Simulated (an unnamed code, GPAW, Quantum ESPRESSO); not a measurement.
## Bilayer T-SnS2: surface electronic structure

Aim: the bands that angle-resolved photoemission would see on bilayer T-SnS2, and the vacuum level.

Program: unnamed code, Quantum ESPRESSO 7.5 and GPAW 26.7.0. Level of theory: DFT, PBEsol, plane-wave PAW, default files, scalar-relativistic, in the first sound run; inputs show where later runs differ. Results are calculated unless marked as measured.

### Step 1. Starting point

It takes space group P6_3mc (No. 186, hexagonal). The conventional cell has a = 3.676 Å, b = 3.676 Å, c = 12.339 Å, α = 90.00°, β = 90.00°, γ = 120.00°. Nearest to Sn lie 6 S at 2.58 Å. Nearest to S lie 3 Sn at 2.58 Å. Nearest to S lie 3 Sn at 2.58 Å. Farther neighbours and most contacts between anions are not listed.

### Step 2. The crystal that the slab is cut from

The crystal itself, as given and without relaxation, is the reference for what the surface changes.

input.yaml

```yaml
crystal:
  lattice:
    - [3.6758468805, 0.0, 0.0]
    - [-1.8379234402, 3.1833767789, 0.0]
    - [0.0, 0.0, 12.33894862]
  atoms:
    - { symbol: Sn, position: [0.6666666667, 0.3333333333, 0.12501007] }
    - { symbol: Sn, position: [0.3333333333, 0.6666666667, 0.62501007] }
    - { symbol: S, position: [0.0, 0.0, 0.50658781] }
    - { symbol: S, position: [0.0, 0.0, 0.00658781] }
    - { symbol: S, position: [0.3333333333, 0.6666666667, 0.24340412] }
    - { symbol: S, position: [0.6666666667, 0.3333333333, 0.74340412] }
kpoints:
  mp_grid: { grid: [6, 6, 2] }
scf:
  occupations: { method: fermi_dirac, width: 0.02 }
  n_extra_bands: 4
hamiltonian:
  xc: pbesol
  pseudopotentials: { kind: paw }
output:
  forces: true
  stress: true
```

Run with:

```
$ dft run input.yaml --threads 4 --pin off --max-ram 12288MiB --backend cpu --events-out ev --progress --plain --runs-dir out
```

Numbers of over 12 decimals in the logs are rounded to 6 here.

Output:

```text
scf.n_extra_bands = 4 over 26 filled bands (N_el = 52.0): the run solves 30 bands
Engine: dft, x86_64-unknown-linux-gnu
Pseudopotentials: kind: paw
Pseudopotential: Sn, paw, valence charge 14, recommended cutoff 420 eV (normal), Sn.paw
Pseudopotential: S, paw, valence charge 6, recommended cutoff 420 eV (normal), S.paw
Functional definition: PBEsol
  exchange = pbesol_x
  correlation = pbesol_c
Crystal: 6 atoms, lattice volume = 144.386 Å³
Basis set: ecut = 420 eV, 2837 PW (Γ), exchange–correlation on 50×50×180 points (8 copies of the dense FFT grid, shifted against one another)
Bands: 30, of which v1, the nominal top of the filled ones, is band 26 counted from 1 (25 counted from 0)
Symmetry: 12 space group operations
Space group: P63mc (ITA 186), of the structure as read, at distance tolerance 5.2e-5 Å
k-points: 14 of 72
Non-local potential: Sn, projectors of the file, l = 0: 2, l = 1: 2, l = 2: 2, l = 3: 2
Non-local potential: S, projectors of the file, l = 0: 2, l = 1: 2, l = 2: 2
PAW form: soft (Blöchl's): semilocal exchange-correlation on the pseudo side does not see the compensation charge
PAW frozen core: Sn, regenerated for the run's functional, and the local potential with it (the file was generated under x = pbe(κ = 0.804, μ = 0.219515), c = pbe(β = 0.066725))
PAW frozen core: S, regenerated for the run's functional, and the local potential with it (the file was generated under x = pbe(κ = 0.804, μ = 0.219515), c = pbe(β = 0.066725))
PAW one-centre angular grid: Sn, 590 points (default); XC on 64 Gauss nodes
PAW one-centre angular grid: S, 110 points (default); XC on 64 Gauss nodes
Initial density: superposition of atomic densities (neutral atoms: chi_scale 0, normalization atom), corrected by the library's trained network
Initial wavefunctions: pseudopotential atomic-orbital guess
Functional: x = pbesol(κ = 0.804, μ = 0.123457), c = pbesol(β = 0.046)
SCF iter   1: F=—  HF=-15441.659782 eV  |F-HF|=—  |Δ(HF+E_count)|=         —  Δρ=4.65e-3  dr2=5.01e-2  ethr=1.77e-3  ⟨swp⟩=7.2  Hψ=1969  notcnv=0
preconditioner: auto → Resta (q_TF=auto, 2.301 Å⁻¹)  ε∞=3.3  [insulator: Δε(μ)=1.294 eV  Ē_g=14.677 eV  σ=0.020 eV  W_gap=1.00  n_scr=38 (ndim 8)  ℏωp=22.3 eV  f_vac=0.051  D(μ)=0.00/eV (n_scr^D=0)  ε∞_Penn≈3.3]
SCF iter   2: F=—  HF=-15441.644671 eV  |F-HF|=—  |Δ(HF+E_count)|=   1.51e-2  Δρ=1.69e-3  dr2=4.65e-3  ethr=9.63e-5  ⟨swp⟩=2.6  Hψ=739  notcnv=0
SCF iter   3: F=—  HF=-15441.643616 eV  |F-HF|=—  |Δ(HF+E_count)|=   1.05e-3  Δρ=4.70e-4  dr2=2.89e-4  ethr=8.94e-6  ⟨swp⟩=2.0  Hψ=840  notcnv=0
SCF iter   4: F=—  HF=-15441.643679 eV  |F-HF|=—  |Δ(HF+E_count)|=   6.30e-5  Δρ=1.83e-4  dr2=4.94e-5  ethr=5.57e-7  ⟨swp⟩=2.1  Hψ=637  notcnv=0
SCF iter   5: F=—  HF=-15441.643709 eV  |F-HF|=—  |Δ(HF+E_count)|=   2.96e-5  Δρ=2.95e-5  dr2=1.51e-6  ethr=9.50e-8  ⟨swp⟩=2.0  Hψ=570  notcnv=0
SCF iter   6: F=—  HF=-15441.643711 eV  |F-HF|=—  |Δ(HF+E_count)|=   2.35e-6  Δρ=1.16e-5  dr2=3.81e-7  ethr=2.90e-9  ⟨swp⟩=2.0  Hψ=728  notcnv=0
SCF iter   7: F=-15441.643711 eV  HF=-15441.643711 eV  |F-HF|=2.99e-8  |Δ(HF+E_count)|=   1.55e-7  Δρ=4.01e-6  dr2=4.26e-8  ethr=1.92e-10  ⟨swp⟩=5.0  Hψ=1584  notcnv=0
SCF 1 converged in 7 iterations: F = -15441.643711 eV  dr2 = 4.26e-8
  greatest PAW one-centre occupation: 0.994 electrons in one spin orbital (limit 2), on the Sn atom at site 1 (counted from 0), in its partial waves of l = 2
SCF converged after 7 iterations
Free energy (F): -15441.643711 eV
Harris-Foulkes:  -15441.643711 eV  (|F-HF|=2.99e-8)
Internal energy: -15441.643711 eV  (E = F + TS)
E sigma→0 (E₀):  -15441.643711 eV
Fermi energy:    6.198352 eV
--- Per-component energies (eV) ---
  E_band       = -280.232763
  E_kinetic    = 800.266285
  E_local      = -3508.744307  (includes V_loc(G=0)·N_el)
  E_nonlocal   = 58.116417
  E_hartree    = 1828.278932
  E_xc         = -1138.273697
  E_vxc        = -538.162203  (∫ρ·V_xc dr)
  E_paw        = -10479.091557  (= ΣΔE_a)
  E_vpaw       = -748.265807  (= ΣTr[D̂ρ^β])
  E_aug_tail   = 0.000005  (compensation charges beyond the density's cutoff)
  E_ewald      = -3003.013266
  E_core_change = 0.817477  (= ΣΔE_core)
  E_smearing   = -0.000000  (= −TS)
  E_closure    = -0.000000  (closes the sum)
  Σ components = -15441.643711   (vs F -15441.643711, Δ=0.00e0)
--- Forces (eV/Å), atoms counted from 1 ---
  atom   1  Sn    -0.00000000    -0.00000000     0.00029693
  atom   2  Sn     0.00000000     0.00000000     0.00029693
  atom   3  S     -0.00000000    -0.00000000    -0.04130146
  atom   4  S      0.00000000     0.00000000    -0.04130146
  atom   5  S     -0.00000000    -0.00000000     0.04096365
  atom   6  S      0.00000000     0.00000000     0.04096365
  max |Σ_I F_I| component: 8.18e-5 eV/Å
--- Stress (GPa, compression-positive) ---
       -0.845736       0.000000       0.000000
        0.000000      -0.845736       0.000000
        0.000000       0.000000       0.069002
  P = ⅓ Tr σ = -0.5408 GPa (-5.408 kbar)
```

Run time: 2.2 s. Hardware: 4 threads of Intel Xeon Platinum 8488C (Sapphire Rapids), shared host; peak memory 0.48 GiB.

Reading the cycles: dr2 is the Hartree energy of the density residual (eV), the measure of convergence; HF is the Harris–Foulkes estimate of the energy, which meets the free energy F at convergence.

Numbers from this step:

| Quantity | Value |
| --- | --- |
| free energy | -15441.6437 eV |
| Fermi energy | 6.198 eV |
| gap by band count | 1.336 eV |
| symmetry operations | 12 |
| pressure | -0.5408 GPa |

The run ends at a pressure of -0.54 GPa, with forces up to 0.041 eV/Å.

### Step 3. Relaxation

System of this step: SnS2. The cell holds 6 atoms: 4 S and 2 Sn. Its edges and angles: a = 3.676 Å, b = 3.676 Å, c = 24.092 Å, α = 90.0°, β = 90.0°, γ = 120.0°. It derives from SnS2. How the cell was made: sheets cut from a layered crystal; 2 sheets. Regions: L1, 1 atom (1 S); L2, 1 atom (1 Sn); L3, 1 atom (1 S); rest, 3 atoms (2 S and 1 Sn). Vacuum lies along c.

Levels and vacuum steps follow bond lengths, so the atoms are relaxed first. A dispersion term is on, which sets the spacing of the sheets.

input.yaml

```yaml
crystal:
  lattice:
    - [3.67584688, 0.0, 0.0]
    - [-1.83792344, 3.183376779, 0.0]
    - [0.0, 0.0, 24.0915385915]
  atoms:
    - { symbol: S, position: [0.333333333, 0.666666667, 0.68868738] }
    - { symbol: Sn, position: [0.666666667, 0.333333333, 0.628049572] }
    - { symbol: S, position: [0.0, 0.0, 0.567397315] }
    - { symbol: S, position: [0.666666667, 0.333333333, 0.432602685] }
    - { symbol: Sn, position: [0.333333333, 0.666666667, 0.371964877] }
    - { symbol: S, position: [0.0, 0.0, 0.31131262] }
kpoints:
  mp_grid: { grid: [6, 6, 1] }
scf:
  occupations: { method: fermi_dirac, width: 0.02 }
  n_extra_bands: 8
hamiltonian:
  xc: pbesol
  pseudopotentials: { kind: paw }
  dispersion: d3bj
output:
  forces: true
  write_potential: true
  volumetric_format: []
relax:
  f_tol: 0.03
  max_steps: 45
  cell: { fix: [c, alpha, beta] }
```

Output:

```text
[...]
Crystal: 6 atoms, lattice volume = 281.910 Å³
Basis set: ecut = 420 eV, 5517 PW (Γ), exchange–correlation on 50×50×324 points (8 copies of the dense FFT grid, shifted against one another)
Bands: 34, of which v1, the nominal top of the filled ones, is band 26 counted from 1 (25 counted from 0)
Symmetry: 6 space group operations
[...]
k-points: 7 of 36 (time reversal used)
[...]
SCF iter   1: F=—  HF=-15442.954153 eV  |F-HF|=—  |Δ(HF+E_count)|=         —  Δρ=3.39e-3  dr2=5.11e-2  ethr=1.77e-3  ⟨swp⟩=11.3  Hψ=1512  notcnv=0
[...]
SCF iter   8: F=-15442.937238 eV  HF=-15442.937238 eV  |F-HF|=1.04e-7  |Δ(HF+E_count)|=   2.23e-7  Δρ=3.70e-6  dr2=2.70e-8  ethr=1.92e-10  ⟨swp⟩=8.9  Hψ=1767  notcnv=0
SCF 1 converged in 8 iterations: F = -15442.937238 eV  dr2 = 2.70e-8
[...]
relax step   1: F+E_penalty+E_count = -15442.93723823 eV  Δ(F+E_penalty+E_count) = +0.000e0 eV  max|allowed force component| = 7.334e-2 eV/Å  Δτ_max = 0.0000 Å  P = -0.995 GPa  Ω = 281.910 Å³  fix = [c, alpha, beta]  reactions: c -0.473 GPa  (8 SCF iters, dr2 threshold 1.00e-7 eV, accepted)
Crystal: 6 atoms, lattice volume = 267.173 Å³
Basis set: ecut = 420 eV, 5103 PW (Γ), exchange–correlation on 50×50×324 points (8 copies of the dense FFT grid, shifted against one another)
[...]
iter 1 solved again at ethr=2.29e-4 eV; its pass at ethr=3.10e-3 eV (dr2=1.19e-1 eV) is discarded
[...]
SCF iter   9: F=-15442.983571 eV  HF=-15442.983571 eV  |F-HF|=1.06e-7  |Δ(HF+E_count)|=   2.53e-7  Δρ=3.46e-6  dr2=1.37e-7  ethr=1.15e-9  ⟨swp⟩=11.1  Hψ=1742  notcnv=0
SCF 2 converged in 9 iterations: F = -15442.983571 eV  dr2 = 1.37e-7
relax step   2: F+E_penalty+E_count = -15442.98357103 eV  Δ(F+E_penalty+E_count) = -4.633e-2 eV  max|allowed force component| = 3.341e-1 eV/Å  Δτ_max = 0.1936 Å  P = -0.173 GPa  Ω = 267.173 Å³  energy of the carried Pulay correction = +1.952e-3 eV  fix = [c, alpha, beta]  reactions: c -1.410 GPa  (9 SCF iters, dr2 threshold 6.00e-7 eV, accepted)
Crystal: 6 atoms, lattice volume = 272.658 Å³
Basis set: ecut = 420 eV, 5253 PW (Γ), exchange–correlation on 50×50×324 points (8 copies of the dense FFT grid, shifted against one another)
[...]
SCF iter   8: F=-15443.031335 eV  HF=-15443.031335 eV  |F-HF|=4.89e-8  |Δ(HF+E_count)|=   3.30e-6  Δρ=7.50e-6  dr2=1.02e-7  ethr=1.15e-9  ⟨swp⟩=10.6  Hψ=1976  notcnv=0
SCF 3 converged in 8 iterations: F = -15443.031335 eV  dr2 = 1.02e-7
relax step   3: F+E_penalty+E_count = -15443.03133459 eV  Δ(F+E_penalty+E_count) = -4.776e-2 eV  max|allowed force component| = 2.987e-2 eV/Å  Δτ_max = 0.1932 Å  P = +0.164 GPa  Ω = 272.658 Å³  energy of the carried Pulay correction = +1.213e-3 eV  fix = [c, alpha, beta]  reactions: c +0.078 GPa  (8 SCF iters, dr2 threshold 6.00e-7 eV, accepted)
[...]
relax step   4: F+E_penalty+E_count = -15443.03177941 eV  Δ(F+E_penalty+E_count) = -4.448e-4 eV  max|allowed force component| = 1.370e-2 eV/Å  Δτ_max = 0.0099 Å  P = -0.011 GPa  Ω = 273.920 Å³  energy of the carried Pulay correction = +1.046e-3 eV  fix = [c, alpha, beta]  reactions: c -0.012 GPa  (6 SCF iters, dr2 threshold 1.06e-7 eV, accepted)
[...]
SCF iter   1: F=—  HF=-15443.030533 eV  |F-HF|=—  |Δ(HF+E_count)|=         —  Δρ=2.07e-5  dr2=1.85e-7  ethr=1.35e-6  ⟨swp⟩=4.1  Hψ=2063  notcnv=0
eigensolver tolerance schedule: the retry pair's looser diagonalisation over-reported the residual by 3796.09 of it (diagonalisation noise at an unbounded share of the residual, at the tolerance the schedule requests for it); recorded, not acted on — ethr = c·dr2/N_el stays at c = 1.0e-1
[...]
SCF iter   2: F=—  HF=-15443.030700 eV  |F-HF|=—  |Δ(HF+E_count)|=   1.67e-4  Δρ=1.06e-5  dr2=5.43e-8  ethr=3.56e-10  ⟨swp⟩=3.6  Hψ=580  notcnv=0
[...]
SCF iter   7: F=-15443.030700 eV  HF=-15443.030700 eV  |F-HF|=5.46e-12  |Δ(HF+E_count)|=  7.64e-11  Δρ=6.44e-8  dr2=1.67e-11  ethr=1.00e-12  ⟨swp⟩=6.6  Hψ=1326  notcnv=0
SCF 5 converged in 7 iterations: F = -15443.030700 eV  dr2 = 1.67e-11
relax step   5: F+E_penalty+E_count = -15443.03070015 eV  Δ(F+E_penalty+E_count) = +1.079e-3 eV  max|allowed force component| = 1.407e-2 eV/Å  Δτ_max = 0.0000 Å  P = -0.011 GPa  Ω = 273.920 Å³  fix = [c, alpha, beta]  reactions: c -0.010 GPa  stress off target by 1.15e-2 GPa on what of the cell is left free  SCF on the basis re-selected at this cell (its energy is not comparable with the rows above)  (7 SCF iters)
basis re-selected at this cell: Δ(F+E_penalty+E_count) = +1.079e-3 eV, ΔP = +0.000 GPa vs the last step (what re-selecting the basis moved, of the pressure what is left beyond the Pulay correction that the steps carried, after the strain that the cell walked since its last selection, with what the two solves' SCF thresholds leave and, on support functions, any second-order correction that the steps lacked; it is no m [...]
SCF converged after 7 iterations
Free energy (F): -15443.030700 eV
[...]
Internal energy: -15443.030700 eV  (E = F + TS)
E sigma→0 (E₀):  -15443.030700 eV
Fermi energy:    0.498766 eV
[...]
--- Forces (eV/Å), atoms counted from 1 ---
  atom   1  S      0.00000000    -0.00000000     0.00541758
  atom   2  Sn    -0.00000000    -0.00000000    -0.00294312
  atom   3  S      0.00000000     0.00000000    -0.01374169
  atom   4  S      0.00000000     0.00000000     0.01407157
  atom   5  Sn    -0.00000000     0.00000000     0.00429733
  atom   6  S      0.00000000    -0.00000000    -0.00710144
  max |Σ_I F_I| component: 2.28e-7 eV/Å
--- Stress (GPa, compression-positive) ---
       -0.011463       0.000000      -0.000000
       -0.000000      -0.011463      -0.000000
       -0.000000      -0.000000      -0.010021
  P = ⅓ Tr σ = -0.0110 GPa (-0.110 kbar)
--- Band table (eV; the first three rows and the last of 7) ---
  k-point 0: bands = [... 22 lower, -0.4168, -0.4168, -0.3029, -0.3029, 2.0640, 2.8321, 3.4503, 3.5718, ... 4 higher]
  k-point 1: bands = [... 22 lower, -1.2434, -0.3800, -0.3585, -0.1930, 2.7081, 2.8381, 4.3693, 4.5396, ... 4 higher]
  k-point 2: bands = [... 22 lower, -1.1032, -0.5983, -0.5216, -0.3297, 1.6678, 1.9534, 4.5150, 4.7115, ... 4 higher]
  k-point 6: bands = [... 22 lower, -1.4057, -1.0653, -1.0463, -0.6281, 2.3770, 2.4739, 5.4062, 5.6944, ... 4 higher]
--- Relaxed structure (4 steps of the walk, 4 accepted, 1 SCFs on fresh bases) ---
  F+E_penalty+E_count = -15443.03070015 eV   max|allowed force component| = 1.407e-2 eV/Å   (the final SCF, on the basis selected at the relaxed cell)
  cell:  # Å, volume = 273.9198 Å³
    - [3.623382, 0.0, 0]
    - [-1.811691, 3.137941, 0]
    - [0, 0, 24.0915385915]
  atoms:
    - { symbol: S, position: [0.333333, 0.666667, 0.677964] }
    - { symbol: Sn, position: [0.666667, 0.333333, 0.616726] }
    - { symbol: S, position: [-2.909324873535758e-18, 0, 0.555402] }
    - { symbol: S, position: [0.666667, 0.333333, 0.444594] }
    - { symbol: Sn, position: [0.333333, 0.666667, 0.383327] }
    - { symbol: S, position: [2.5923019993039834e-18, 0, 0.322000] }
```

The job ended after 6.2 s (4 threads; peak memory 0.64 GiB; 22 s of CPU time).

The steps of the relaxation:

```csv
step,energy less that of the first step (eV),largest force component (eV/Å),pressure (GPa),volume (Å³)
1,0.0000,0.0733,-1.00,281.91
2,-0.0463,0.3341,-0.17,267.17
3,-0.0941,0.0299,0.16,272.66
4,-0.0945,0.0137,-0.01,273.92
5*,-0.0935,0.0141,-0.01,273.92
```

Relaxation steps marked * repeat the geometry before them on a plane-wave basis chosen anew for their cell, so energy and pressure can jump there.

The run keeps the 6 symmetry operations that it works with, so distortions that break them were not tested.

```csv
cell as run,before,after,change
a (Å),3.676,3.623,-1.4 %
b (Å),3.676,3.623,-1.4 %
```

The atoms that moved most (Å, along periodic axes as changes of fractional coordinates times the final cell, across vacuum about the mean position):

```csv
atom,dx,dy,dz,length
S3,0.000,0.000,-0.289,0.289
S4,0.000,0.000,0.289,0.289
Sn5,0.000,0.000,0.274,0.274
Sn2,0.000,0.000,-0.273,0.273
S1,0.000,0.000,-0.258,0.258
S6,0.000,0.000,0.257,0.257
```

Final coordinates:

```xyz
6
Lattice="3.6234 0.0000 0.0000 -1.8117 3.1379 0.0000 0.0000 0.0000 24.0915" Properties=species:S:1:pos:R:3
S     0.0000    2.0920   16.3332
Sn    1.8117    1.0460   14.8579
S     0.0000    0.0000   13.3805
S     1.8117    1.0460   10.7110
Sn    0.0000    2.0920    9.2349
S     0.0000    0.0000    7.7575
```

This step gave:

```yaml
free_energy: -15443.0307 eV
fermi_energy: 0.4988 eV
symmetry_operations: 6
pressure: -0.01098 GPa
gap_on_the_k_mesh: 1.362 eV
ionisation_potential_upper_face: 6.651 eV
upper_vacuum_level_less_the_lowest_empty_level_kohn_sham_affinity: 5.290 eV
ionisation_potential_lower_face: 6.651 eV
```

The relaxation ends with a largest force component of 0.014 eV/Å.

(Part 1 of 9 ends here.)

[Logs are printed without paths, hosts, clocks, repeated set-up lines and the standing remarks that a program may print on its own settings, such as how far it seeks lower states.]

[Hosts, paths, dates, database ids (printed as entryN), source tags and the programs' standing remarks are cut or masked in the printed files.]

[Maps of the electrostatic potential energy from the unnamed code leave out the sawtooth potential of an applied field or a dipole correction, so their vacuum need not be flat; work functions include it.]
